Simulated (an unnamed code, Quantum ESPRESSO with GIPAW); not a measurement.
# AlO(OH) (delta-AlOOH): reducing one 1H shielding tensor by hand

A GIPAW calculation (PBEsol, plane-wave PAW, Quantum ESPRESSO with GIPAW in a patched development version; no macroscopic shape term) gives this shielding tensor, in ppm and Cartesian axes, for one H site of AlO(OH) (delta-AlOOH) (atom 7; bound to O, H bond to O at 1.50 Å; site symmetry m):

```
     -4.635        0.000        0.000
      0.000       18.795       14.875
      0.000       15.080        7.011
```

The cell is the Pmn2_1 form of a database entry, static and at 0 K.

Shifts follow from reference lines fitted to measured solids with this functional and these files. 1H: δ = (29.71 − σ) / 1.204, zero at TMS, fitted to 11 measured values, from Ca(BH4)2, Ca(OH)2, CsH2PO4, LiBH4, LiH, MgH2, NaH, NaOH and NH4H2PO4, with a scatter of 0.61 ppm r.m.s., with σ taken with the shape term of a sphere (9.8 ppm here). Kinds of site that fitted badly were split off after the misses were seen, so the scatter is that of the points kept.

**Task.** Find the isotropic shielding, the principal values, span and skew, and the reduced anisotropy and asymmetry, and turn them into shifts.

1. The isotropic value is a third of the trace: (-4.635 + 18.795 + 7.011) / 3 = 7.06 ppm.

2. Line positions depend to first order on the symmetric part alone, (σ + σᵀ)/2. The antisymmetric part, at most 0.10 ppm here, drops out. Less the isotropic value, the symmetric part is

```
    -11.692        0.000        0.000
      0.000       11.738       14.978
      0.000       14.978       -0.046
```

3. For this traceless matrix D, let p = tr(D²)/6 = 120.5 and q = det(D)/2 = 1315. With φ = arccos(q / p^(3/2)) / 3 = 2.17°, the eigenvalues are 2√p cos(φ + 120°·m): 21.94, -10.25 and -11.69. So σ11 = -4.63, σ22 = -3.19 and σ33 = 29.00 ppm.

4. Span Ω = σ33 − σ11 = 33.63 ppm. Skew κ = 3(σ_iso − σ22)/Ω = 0.91.

5. In the Haeberlen order, zz is the value farthest from σ_iso (29.00), yy the nearest (-3.19). The reduced anisotropy is σ_zz − σ_iso = 21.94 ppm and η = (σ_yy − σ_xx)/(σ_zz − σ_iso) = 0.07.

6. On the shift scale δ = (29.71 − σ − 9.84) / 1.204: δ_iso = 10.64 ppm, δ11 = 20.35, δ22 = 19.15, δ33 = -7.58 ppm. From the shielding alone, a static powder pattern of a rigid site has its edges at δ11 and δ33 and its peak at δ22; dipolar couplings among these abundant spins would blur it. The line's scatter, 0.61 ppm, is the least error to expect on δ_iso. The slope was fitted to isotropic values, so its use on principal values is an assumption. The sphere's term is a rough estimate taken as isotropic; its anisotropy can move the principal values by a few ppm, most in hexagonal and trigonal cells, where this build's susceptibility is unreliable.

Measured cost of this study's runs, whether or not they are used above (PBEsol, AlHO2, 8 atoms, k-mesh 5×3×3, cutoff 55 Ry), all on 4 MPI ranks of Arm Neoverse V2, shared host:

| program | run | wall time |
| --- | --- | --- |
| Quantum ESPRESSO's pw.x | SCF | 19 s |
| Quantum ESPRESSO's gipaw.x | NMR shieldings | 66 s |

Each time is that of one step. Some steps read the files of earlier runs, which need not all be listed here.

[Banner, clock, file and message-heading lines were taken out of the pw.x and gipaw.x logs.]

[Logs are printed without paths, hosts, clocks, repeated set-up lines and the standing remarks that a program may print on its own settings, such as how far it seeks lower states.]

[Hosts, paths, dates, database ids (printed as entryN), source tags and the programs' standing remarks are cut or masked in the printed files.]

[This study's Quantum ESPRESSO runs used a patched development version (8.0dev).]
